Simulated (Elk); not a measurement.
# BeSe (F-43m): optical spectra by all-electron TDDFT kernels and BSE, part 2 of 2

Aim: the absorption spectrum of BeSe (F-43m) from independent particles, RPA, two TDDFT kernels and the Bethe-Salpeter equation.

Elk 11.2.3 (patched build); PBE with a scissors shift, linear response and BSE, all-electron APW+lo. Known limits of the many-body steps: not at the basis limit; coarse k mesh; bindings not settled in the k mesh.

So far. Step 7 (Bootstrap kernel): ε(0) = 6.43, tallest peak 29.8 at 6.45 eV. Step 8 (Adiabatic LDA kernel): ε(0) = 5.89, tallest peak 25.6 at 7.51 eV.

The database entry behind the starting cell differs from later determinations by our own check (about 1.3 % short), so it need not match the best structure at ambient conditions.

## 10. BSE

Level of this step: Bethe-Salpeter equation on PBE with a scissors shift, all-electron APW+lo (Elk).

Light makes an electron and a hole together. The Bethe-Salpeter equation adds their screened attraction and their exchange, in a window of bands around the gap.

Contents of elk.in:

```
tasks
  185
  186
  187

xctype
  20

rgkmax
  7.0

gmaxvr
  14.0

lmaxo
  7

lorbcnd
  .true.

tshift
  .false.

ngridk
  4 4 4

vkloff
  0.05 0.15 0.25

nempty
  10

swidth
  0.00551

scissor
  0.04092

gmaxrf
  2.5

wplot
  296 100 0
  0.0 0.5443

optcomp
  1 1
  2 2
  3 3

nvbse
  3

ncbse
  3

sppath
  './'

avec
  0.0000000000 4.7904557259 4.7904557259
  4.7904557259 -0.0000000000 4.7904557259
  4.7904557259 4.7904557259 -0.0000000000

atoms
  2
  'Be.in'
  1
  0.0000000000 0.0000000000 0.0000000000
  'Se.in'
  1
  0.2500000000 0.2500000000 0.2500000000
```

Run with:

```console
$ OMP_NUM_THREADS=8 elk > log
```

Numbers of over 12 decimals in the logs are rounded to 6 here.

Log:

```text
┌─────────────────────────────────┐
│ Elk code version 11.2.3 started │
└─────────────────────────────────┘

Info(readinput): the functional depends on the density's gradient
 muffin-tin radial points multiplied by    2.00000
 (not where nrmtscf is given)

┌────────────────────┐
│ Current task : 185 │
└────────────────────┘
Info(checkmt): changed muffin-tin radius of species 1 (Be) from   1.8000 to   1.7566
Info(checkmt): changed muffin-tin radius of species 2 (Se) from   2.4000 to   2.3421

Info(writehmlbse): setting up BSE Hamiltonian matrix
Info(hmlxbse): 1 of 64 k-points
Info(hmlxbse): 8 of 64 k-points
[... further progress lines ...]

Info(writehmlbse): BSE Hamiltonian matrix written to HMLBSE.OUT

┌────────────────────┐
│ Current task : 186 │
└────────────────────┘
Info(writeevbse): diagonalising the BSE Hamiltonian matrix

Info(writeevbse):
 BSE eigenvectors and eigenvalues written to EVBSE.OUT
 BSE eigenvalues written to EIGVAL_BSE.OUT

┌────────────────────┐
│ Current task : 187 │
└────────────────────┘

Info(dielectric_bse):
 dielectric tensor written to EPSILON_BSE_ij.OUT
 for components
  i = 1, j = 1
  i = 2, j = 2
  i = 3, j = 3

┌──────────────────┐
│ Elk code stopped │
└──────────────────┘
```

Run time: 12 s. Hardware: 8 threads of Intel Xeon 6975P-C (Granite Rapids), shared host; peak memory 0.14 GiB; 65 s of CPU time.

ε(0) = 6.79, tallest peak 31.9 at 5.80 eV; lowest state 5.360 eV.

The ε₂, BSE has structure finer than the step of the table below, so its rows give means over 0.5 eV, whole bins alone (the curve runs from 0 to 14.8 eV). Peaks (eV: height): 5.80: 31.9, 6.86: 17.3.

Broadening 0.15 eV; scissors 1.11 eV from TB09; shifted mesh; transition window only; mean of xx, yy and zz. Limits: finite bands, cutoff and mesh; coarse k mesh; exciton not shown settled in the k mesh. Table of ε₂, BSE by photon energy; means over each step:

photon energy (eV), ε₂, BSE and a bar:
```
      0.5        0.0 
      1.0        0.0 
      1.5        0.1 
      2.0        0.1 
      2.5        0.2 
      3.0        0.2 
      3.5        0.4 
      4.0        0.6 #
      4.5        1.3 #
      5.0        4.7 #####
      5.5       23.0 #########################
      6.0       27.1 ##############################
      6.5       14.5 ################
      7.0       14.1 ################
      7.5        6.7 #######
      8.0        6.0 #######
      8.5        2.9 ###
      9.0        1.7 ##
      9.5        2.1 ##
     10.0        2.3 ###
     10.5        2.4 ###
     11.0        1.9 ##
     11.5        1.5 ##
     12.0        1.0 #
     12.5        0.7 #
     13.0        0.5 #
     13.5        0.3 
     14.0        0.2 
     14.5        0.1
```

## 11. BSE, triplet (no exchange term)

Edit elk.in of step 10 so:

```diff
@@ -56,2 +56,5 @@
 
+hxbse
+  .false.
+
 sppath
```

Run with:

```console
$ OMP_NUM_THREADS=8 elk > log
```

Log:

```text
┌─────────────────────────────────┐
│ Elk code version 11.2.3 started │
└─────────────────────────────────┘

Info(readinput): the functional depends on the density's gradient
 muffin-tin radial points multiplied by    2.00000
 (not where nrmtscf is given)

┌────────────────────┐
│ Current task : 185 │
└────────────────────┘
Info(checkmt): changed muffin-tin radius of species 1 (Be) from   1.8000 to   1.7566
Info(checkmt): changed muffin-tin radius of species 2 (Se) from   2.4000 to   2.3421

Info(writehmlbse): setting up BSE Hamiltonian matrix
Info(hmldbse): 1 of 64 k-points
Info(hmldbse): 8 of 64 k-points
[... further progress lines ...]

Info(writehmlbse): BSE Hamiltonian matrix written to HMLBSE.OUT

┌────────────────────┐
│ Current task : 186 │
└────────────────────┘
Info(writeevbse): diagonalising the BSE Hamiltonian matrix

Info(writeevbse):
 BSE eigenvectors and eigenvalues written to EVBSE.OUT
 BSE eigenvalues written to EIGVAL_BSE.OUT

┌────────────────────┐
│ Current task : 187 │
└────────────────────┘

Info(dielectric_bse):
 dielectric tensor written to EPSILON_BSE_ij.OUT
 for components
  i = 1, j = 1
  i = 2, j = 2
  i = 3, j = 3

┌──────────────────┐
│ Elk code stopped │
└──────────────────┘
```

It took 6.9 s on 8 threads; peak memory 0.13 GiB.

The lowest triplet lies at 5.292 eV; without spin-orbit coupling triplets are dark, so no spectrum is read.

## 12. BSE, no direct term

Edit elk.in of step 11 so:

```diff
@@ -56,3 +56,3 @@
 
-hxbse
+hdbse
   .false.
```

Run with:

```console
$ OMP_NUM_THREADS=8 elk > log
```

Log:

```text
┌─────────────────────────────────┐
│ Elk code version 11.2.3 started │
└─────────────────────────────────┘

Info(readinput): the functional depends on the density's gradient
 muffin-tin radial points multiplied by    2.00000
 (not where nrmtscf is given)

┌────────────────────┐
│ Current task : 185 │
└────────────────────┘
Info(checkmt): changed muffin-tin radius of species 1 (Be) from   1.8000 to   1.7566
Info(checkmt): changed muffin-tin radius of species 2 (Se) from   2.4000 to   2.3421

Info(writehmlbse): setting up BSE Hamiltonian matrix
Info(hmlxbse): 1 of 64 k-points
Info(hmlxbse): 2 of 64 k-points
[... further progress lines ...]

Info(writehmlbse): BSE Hamiltonian matrix written to HMLBSE.OUT

┌────────────────────┐
│ Current task : 186 │
└────────────────────┘
Info(writeevbse): diagonalising the BSE Hamiltonian matrix

Info(writeevbse):
 BSE eigenvectors and eigenvalues written to EVBSE.OUT
 BSE eigenvalues written to EIGVAL_BSE.OUT

┌────────────────────┐
│ Current task : 187 │
└────────────────────┘

Info(dielectric_bse):
 dielectric tensor written to EPSILON_BSE_ij.OUT
 for components
  i = 1, j = 1
  i = 2, j = 2
  i = 3, j = 3

┌──────────────────┐
│ Elk code stopped │
└──────────────────┘
```

Run time: 4.4 s. Hardware: 8 threads; peak memory 0.17 GiB.

ε(0) = 5.62, tallest peak 24.9 at 7.56 eV; lowest state 5.917 eV.

## 13. BSE, fewer transitions

Edit elk.in of step 12 so:

```diff
@@ -51,9 +51,6 @@
 nvbse
-  3
+  2
 
 ncbse
-  3
-
-hdbse
-  .false.
+  2
```

Run with:

```console
$ OMP_NUM_THREADS=8 elk > log
```

Log:

```text
┌─────────────────────────────────┐
│ Elk code version 11.2.3 started │
└─────────────────────────────────┘

Info(readinput): the functional depends on the density's gradient
 muffin-tin radial points multiplied by    2.00000
 (not where nrmtscf is given)

┌────────────────────┐
│ Current task : 185 │
└────────────────────┘
Info(checkmt): changed muffin-tin radius of species 1 (Be) from   1.8000 to   1.7566
Info(checkmt): changed muffin-tin radius of species 2 (Se) from   2.4000 to   2.3421

Info(writehmlbse): setting up BSE Hamiltonian matrix
Info(hmlxbse): 1 of 64 k-points
Info(hmlxbse): 3 of 64 k-points
[... further progress lines ...]

Info(writehmlbse): BSE Hamiltonian matrix written to HMLBSE.OUT

┌────────────────────┐
│ Current task : 186 │
└────────────────────┘
Info(writeevbse): diagonalising the BSE Hamiltonian matrix

Info(writeevbse):
 BSE eigenvectors and eigenvalues written to EVBSE.OUT
 BSE eigenvalues written to EIGVAL_BSE.OUT

┌────────────────────┐
│ Current task : 187 │
└────────────────────┘

Info(dielectric_bse):
 dielectric tensor written to EPSILON_BSE_ij.OUT
 for components
  i = 1, j = 1
  i = 2, j = 2
  i = 3, j = 3

┌──────────────────┐
│ Elk code stopped │
└──────────────────┘
```

It took 9.4 s on 8 threads; peak memory 0.14 GiB.

ε(0) = 5.96, tallest peak 31.5 at 5.90 eV; lowest state 5.369 eV.

## 14. BSE, beyond Tamm-Dancoff

Edit elk.in of step 13 so:

```diff
@@ -51,6 +51,9 @@
 nvbse
-  2
+  3
 
 ncbse
-  2
+  3
+
+bsefull
+  .true.
```

Run with:

```console
$ OMP_NUM_THREADS=8 elk > log
```

Log:

```text
┌─────────────────────────────────┐
│ Elk code version 11.2.3 started │
└─────────────────────────────────┘

Info(readinput): the functional depends on the density's gradient
 muffin-tin radial points multiplied by    2.00000
 (not where nrmtscf is given)

┌────────────────────┐
│ Current task : 185 │
└────────────────────┘
Info(checkmt): changed muffin-tin radius of species 1 (Be) from   1.8000 to   1.7566
Info(checkmt): changed muffin-tin radius of species 2 (Se) from   2.4000 to   2.3421

Info(writehmlbse): setting up BSE Hamiltonian matrix
Info(hmlxbse): 1 of 64 k-points
Info(hmlxbse): 6 of 64 k-points
[... further progress lines ...]

Info(writehmlbse): BSE Hamiltonian matrix written to HMLBSE.OUT

┌────────────────────┐
│ Current task : 186 │
└────────────────────┘
Info(writeevbse): diagonalising the BSE Hamiltonian matrix

Info(writeevbse):
 BSE eigenvectors and eigenvalues written to EVBSE.OUT
 BSE eigenvalues written to EIGVAL_BSE.OUT

┌────────────────────┐
│ Current task : 187 │
└────────────────────┘

Info(dielectric_bse):
 dielectric tensor written to EPSILON_BSE_ij.OUT
 for components
  i = 1, j = 1
  i = 2, j = 2
  i = 3, j = 3

┌──────────────────┐
│ Elk code stopped │
└──────────────────┘
```

Elapsed: 19 s, on 8 threads; peak memory 0.19 GiB; 96 s of CPU time.

ε(0) = 6.80, tallest peak 32.2 at 5.75 eV; lowest state 5.359 eV.

## 15. BSE, another G cutoff than the screening file's

Edit elk.in of step 14 so:

```diff
@@ -39,3 +39,3 @@
 gmaxrf
-  2.5
+  3.5
 
@@ -55,5 +55,2 @@
   3
-
-bsefull
-  .true.
```

Run with:

```console
$ OMP_NUM_THREADS=8 elk > log
```

Log:

```text
┌─────────────────────────────────┐
│ Elk code version 11.2.3 started │
└─────────────────────────────────┘

Info(readinput): the functional depends on the density's gradient
 muffin-tin radial points multiplied by    2.00000
 (not where nrmtscf is given)

┌────────────────────┐
│ Current task : 185 │
└────────────────────┘
Info(checkmt): changed muffin-tin radius of species 1 (Be) from   1.8000 to   1.7566
Info(checkmt): changed muffin-tin radius of species 2 (Se) from   2.4000 to   2.3421

Info(writehmlbse): setting up BSE Hamiltonian matrix
Info(hmlxbse): 1 of 64 k-points
Info(hmlxbse): 2 of 64 k-points
[... further progress lines ...]

Error(getcfgq): the file is not of this copy's label : EPSINV.OUT
 make it anew with this program

Program received signal SIGSEGV: Segmentation fault - invalid memory reference.
```

Elapsed: 4.2 s, on 8 threads; peak memory 0.15 GiB.

The run stopped with an error after 4.2 s.

The program's words: Error(getcfgq): the file is not of this copy's label : EPSINV.OUT make it anew with this program Program received signal SIGSEGV: Segmentation fault - invalid memory reference.

The fault put into this input: another G cutoff than the screening file's.

## 16. The spectra together

All on the shifted 4×4×4 mesh, broadened by 0.15 eV. Times are wall times on 8 threads of Intel Xeon 6975P-C (Granite Rapids), shared host, good to a factor of about two. BSE times leave out the screening step.

```tsv
level	ε(0)	tallest peak (eV)	height	lowest state (eV)	binding (eV)	time
independent particles	6.36	7.46	30.6	-	-	0.75 s
RPA with local fields	5.75	7.51	24.3	-	-	1.4 s
bootstrap kernel	6.43	6.45	29.8	-	-	1.4 s
adiabatic LDA kernel	5.89	7.51	25.6	-	-	1.6 s
BSE	6.79	5.80	31.9	5.360	0.545	12 s
BSE, triplet (no exchange term)	-	-	-	5.292	0.613	6.9 s
BSE, no direct term	5.62	7.56	24.9	5.917	-0.012	4.4 s
BSE, fewer transitions	5.96	5.90	31.5	5.369	0.536	9.4 s
BSE, beyond Tamm-Dancoff	6.80	5.75	32.2	5.359	0.546	19 s
```

## 17. Results

```yaml
pbe_gap: 2.54 eV
tb09_gap: 3.46 eV (loop not fully converged; the shift rests on it)
lowest_exciton_bse: 5.36 eV (not settled in the k mesh)
kernel_nearest_to_bse: bootstrap kernel
```

What this shows: Judged by the weight under ε₂ up to 1 eV above the direct gap, bootstrap kernel comes nearest to BSE (65 % of it); the others hold 41 % (independent particles), 36 % (adiabatic LDA kernel) and 35 % (RPA with local fields). BSE puts the lowest exciton at 5.36 eV, 0.55 eV under the least direct gap on this mesh; one mesh cell's Coulomb term is 0.56 eV, so the binding is not shown settled. Local fields lower ε(0) from 6.36 to 5.75. BSE gives 6.79 from its narrow window of bands, against 5.62 without the direct term. No kernel puts its tallest peak under the direct gap; smaller peaks under it are not judged by this test. The variant «triplet (no exchange term)» moves the lowest state by −0.068 eV. The variant «no direct term» moves the lowest state by +0.557 eV. The variant «fewer transitions» moves the lowest state by +0.009 eV. The variant «beyond Tamm-Dancoff» moves the lowest state by under 1 meV. The mesh is coarse and the basis for empty states light, so peak shapes are jagged and only trends between levels carry over. The shifted mesh breaks the symmetry, so axes that should agree can differ.

[Paths, hosts, dates, memory and timing lines, banners, echoed tables and standing remarks are left out of the program output.]

[Logs are printed without paths, hosts, clocks, repeated set-up lines and the standing remarks that a program may print on its own settings, such as how far it seeks lower states.]

[Runs of the session that timed out or met a known fault of the program may be left out.]

[Hosts, paths, dates, database ids (printed as entryN), source tags and the programs' standing remarks are cut or masked in the printed files.]
